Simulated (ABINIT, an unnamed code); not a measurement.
Planning a run of ABINIT 10.8.3.22 (patched build) on BAs (F-43m). The input:

```
acell 3*1.0 Angstrom
rprim 
  -0.000000000000 2.388500000000 2.388500000000
  2.388500000000 -0.000000000000 2.388500000000
  2.388500000000 2.388500000000 -0.000000000000
ntypat 2
znucl 5 33
natom 2
typat 1 2
xred 
  0.000000000000 0.000000000000 0.000000000000
  0.250000000000 0.250000000000 0.250000000000
pp_dirpath "pseudos"
pseudos "B.upf, As.upf"
ecut 34
ngkpt 4 4 4
nshiftk 1
shiftk 0 0 0
kptopt 1
chksymbreak 0
istwfk *1
occopt 1
irdwfk 1
optdriver 3
nband 42
ecuteps 5.2
inclvkb 2
awtr 1
symchi 1
gwcalctyp 2
nfreqre 16
freqremax 40 eV
nfreqim 8
spmeth 1
nomegasf 120
indata_prefix "in"
outdata_prefix "out"
tmpdata_prefix "tmp"
```

```sh
abinit run.abi > log
```

**Question.** Estimate wall time and host memory on 1 MPI rank of Arm Neoverse V1, shared host.

It took 18 s; on shared hardware allow 8.9 s to 36 s. Peak host memory was 0.17 GiB.

[Paths, hosts, dates, memory and timing lines, banners, echoed tables and standing remarks are left out of the program output.]

[Logs are printed without paths, hosts, clocks, repeated set-up lines and the standing remarks that a program may print on its own settings, such as how far it seeks lower states.]

[Runs of the session that timed out or met a known fault of the program may be left out.]

[Hosts, paths, dates, database ids (printed as entryN), source tags and the programs' standing remarks are cut or masked in the printed files.]

[G0W0 gaps are taken among the corrected bands and points alone; a level outside them can change the order at an edge.]

[Where the unnamed code stands beside ABINIT at settings called matched, ABINIT's density can come from a denser mesh and the files from another edition; pairs whose starting gaps differed by over 0.03 eV were left out, so agreement reads better than it is.]
